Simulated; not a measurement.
## Magnetic state of Mn3ZnN from several starts: cost of one run

PBEsol; plane-wave spin-polarised DFT, collinear, PAW, self-consistent single point; PAW set soft_1. The cell holds 10 atoms.

The cell is doubled to 10 atoms to hold this order.

input.yaml reads:

```yaml
crystal:
  lattice:
    - [3.902, 0.0, 0.0]
    - [0.0, 7.804, 0.0]
    - [0.0, 3.902, 3.902]
  atoms:
    - { symbol: Mn, position: [0.0, 0.0, 0.5], spin: 3.5 }
    - { symbol: Mn, position: [0.0, 0.5, 0.5], spin: -3.5 }
    - { symbol: Mn, position: [0.5, 0.75, 0.5], spin: 3.5 }
    - { symbol: Mn, position: [0.5, 0.25, 0.5], spin: -3.5 }
    - { symbol: Mn, position: [0.5, 0.25, 0.0], spin: 3.5 }
    - { symbol: Mn, position: [0.5, 0.75, 0.0], spin: -3.5 }
    - { symbol: Zn, position: [0.0, 0.0, 0.0] }
    - { symbol: Zn, position: [0.0, 0.5, 0.0] }
    - { symbol: "N", position: [0.5, 0.0, 0.5] }
    - { symbol: "N", position: [0.5, 0.5, 0.5] }
magnetization:
  spin_polarized: true
kpoints:
  mp_grid: { grid: [10, 5, 10] }
hamiltonian:
  xc: pbesol
  pseudopotentials: { kind: paw, paw: { folder: soft_1 }, xc_functional: pbe }
scf:
  occupations: { method: fermi_dirac, width: 0.1 }
  lower_state_search: "off"
checkpoint:
  write: ground.run
  compress: false
  write_wavefunctions: false
  write_every: 100000
```

Launch:

```sh
$ dft run input.yaml --threads 4 --pin off --max-ram 8192MiB --backend cpu --events-out ev --progress --plain --runs-dir out
```

The cutoff in use is 420 eV. For reference, a run of the same kind (5 atoms, 56 k-points, 44 bands, 1,189 plane waves and two spins; 13 SCF cycles) took 6.8 s and 0.5 GiB on the same hardware.

What time and memory should one allow on 4 threads of Arm Neoverse V1, shared host?

A cutoff of 420 eV is a sphere of radius 10.5 Å⁻¹, so a cell of 119 Å³ holds about V·G³/6π² = 2,322 plane waves. Symmetry cuts the 10×5×10 mesh from 500 to 108 points. The run has 108 k-points, 87 bands, 2,369 plane waves and two spins. Taking the work of a cycle as k-points × spins × bands × plane waves, that is 7.6 times the reference, or 52 s at the reference's 13 cycles. The run needed 17 SCF cycles, which makes it about 68 s. One copy of the wavefunctions takes 0.66 GiB at 16 bytes a coefficient, against 0.087 GiB in the reference; grids, projectors and work arrays come on top. Measured: about 61 s, with a peak of 1.4 GiB. The estimate holds within 25 %.

[Logs and program files are shortened in this print: banners, set-up blocks, solver, clock and traceback lines can be left out without a mark of their own.]

[Logs are printed without paths, hosts, clocks, repeated set-up lines and the standing remarks that a program may print on its own settings, such as how far it seeks lower states.]

[Hosts, paths, dates, database ids (printed as entryN), source tags and the programs' standing remarks are cut or masked in the printed files.]

[Where a cell is said to come from a database of computed structures, the database is the Materials Project.]
